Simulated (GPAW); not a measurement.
The Ti L₃ edge of atom 3 in TiSe2 (P-3m1), with 6 Se at 2.55 Å (octahedral, site symmetry -3m), was computed in 2 ways: excited-electron core hole (neutral cell) and no core hole. Program and functional: GPAW, LDA, Gaussian full width 0.9 eV up to 4 eV, rising linearly to 3.5 eV at 25 eV; cells of 3 and 9 atoms (the run without a hole in the smaller).

Each run is counted from its own lowest empty level or Fermi level and scaled to a mean of 1 over its first 20 eV.

| E (eV) | run 1 | run 2 |
| --- | --- | --- |
| -2.0 | 0.00 | 0.00 |
| -1.5 | 0.00 | 0.00 |
| -1.0 | 0.05 | 0.01 |
| -0.5 | 1.12 | 0.17 |
| 0.0 | 5.05 | 1.14 |
| 0.5 | 6.66 | 2.77 |
| 1.0 | 5.05 | 4.69 |
| 1.5 | 3.67 | 6.07 |
| 2.0 | 4.11 | 3.16 |
| 2.5 | 4.20 | 2.49 |
| 3.0 | 2.05 | 3.95 |
| 3.5 | 0.66 | 3.38 |
| 4.0 | 0.17 | 1.25 |
| 4.5 | 0.02 | 0.15 |
| 5.0 | 0.02 | 0.03 |
| 5.5 | 0.06 | 0.07 |
| 6.0 | 0.13 | 0.15 |
| 6.5 | 0.23 | 0.24 |
| 7.0 | 0.32 | 0.33 |
| 7.5 | 0.39 | 0.41 |
| 8.0 | 0.45 | 0.46 |
| 8.5 | 0.54 | 0.55 |
| 9.0 | 0.60 | 0.63 |
| 9.5 | 0.55 | 0.60 |
| 10.0 | 0.47 | 0.52 |
| 10.5 | 0.43 | 0.46 |
| 11.0 | 0.42 | 0.45 |
| 11.5 | 0.43 | 0.46 |
| 12.0 | 0.41 | 0.44 |
| 12.5 | 0.37 | 0.40 |
| 13.0 | 0.33 | 0.35 |
| 13.5 | 0.30 | 0.32 |
| 14.0 | 0.29 | 0.30 |
| 14.5 | 0.29 | 0.30 |
| 15.0 | 0.31 | 0.32 |
| 15.5 | 0.33 | 0.34 |
| 16.0 | 0.36 | 0.36 |
| 16.5 | 0.38 | 0.38 |
| 17.0 | 0.38 | 0.38 |
| 17.5 | 0.38 | 0.38 |
| 18.0 | 0.38 | 0.38 |
| 18.5 | 0.37 | 0.37 |
| 19.0 | 0.37 | 0.37 |
| 19.5 | 0.38 | 0.38 |
| 20.0 | 0.38 | 0.38 |
| 20.5 | 0.38 | 0.38 |
| 21.0 | 0.37 | 0.37 |
| 21.5 | 0.36 | 0.36 |
| 22.0 | 0.35 | 0.35 |
| 22.5 | 0.34 | 0.34 |
| 23.0 | 0.34 | 0.34 |
| 23.5 | 0.34 | 0.34 |
| 24.0 | 0.35 | 0.34 |
| 24.5 | 0.35 | 0.34 |
| 25.0 | 0.36 | 0.35 |
| 25.5 | 0.36 | 0.35 |
| 26.0 | 0.37 | 0.36 |
| 26.5 | 0.37 | 0.36 |
| 27.0 | 0.37 | 0.36 |
| 27.5 | 0.37 | 0.36 |
| 28.0 | 0.37 | 0.36 |
| 28.5 | 0.37 | 0.36 |
| 29.0 | 0.37 | 0.36 |
| 29.5 | 0.37 | 0.36 |
| 30.0 | 0.37 | 0.37 |
| 30.5 | 0.38 | 0.37 |
| 31.0 | 0.38 | 0.37 |
| 31.5 | 0.38 | 0.37 |
| 32.0 | 0.38 | 0.37 |

Which run is which?

Run 1: excited-electron core hole (neutral cell) (area from −2 to 6 eV 16.5, main maxima 0.4 eV (6.78), 2.3 eV (4.53) and 9.0 eV (0.60)). Run 2: no core hole (area from −2 to 6 eV 14.7, main maxima 1.4 eV (6.16), 3.1 eV (4.06) and 9.1 eV (0.63)). With each curve scaled to its own mean, the area from −2 to 6 eV with the hole is 16.5 against 14.7, and the centre of weight from −1 to 20 eV moves by -0.8 eV; the shape changes all the same, by 67 % r.m.s.

Measured cost of the runs behind these results (GPAW, LDA, TiSe2, cutoff 430 eV), all on 4 MPI ranks of Intel Xeon Platinum 8488C (Sapphire Rapids), shared host:

| run | atoms | k-mesh | spectrum's k-mesh | empty bands | core hole | wall time |
| --- | --- | --- | --- | --- | --- | --- |
| SCF | 3 | 8×8×4 | – | – | – | 8.7 s |
| core-level spectrum | 3 | 11×11×6 | 10×10×5 | 47 | – | 30 s |
| core-level spectrum | 9 | 4×5×5 | 5×6×6 | 134 | XCH | 2.7 min |

[Hosts, paths, dates, database ids (printed as entryN), source tags and the programs' standing remarks are cut or masked in the printed files.]

[Lists of maxima count a maximum above −3 eV only where it reaches 4 % of the highest in the window and stands out from its surroundings by 2 % of it (1.5 % where it reaches 55 %); shoulders and weaker maxima are passed over, and of the rest the first, up to two pre-edge ones and the few strongest are named.]
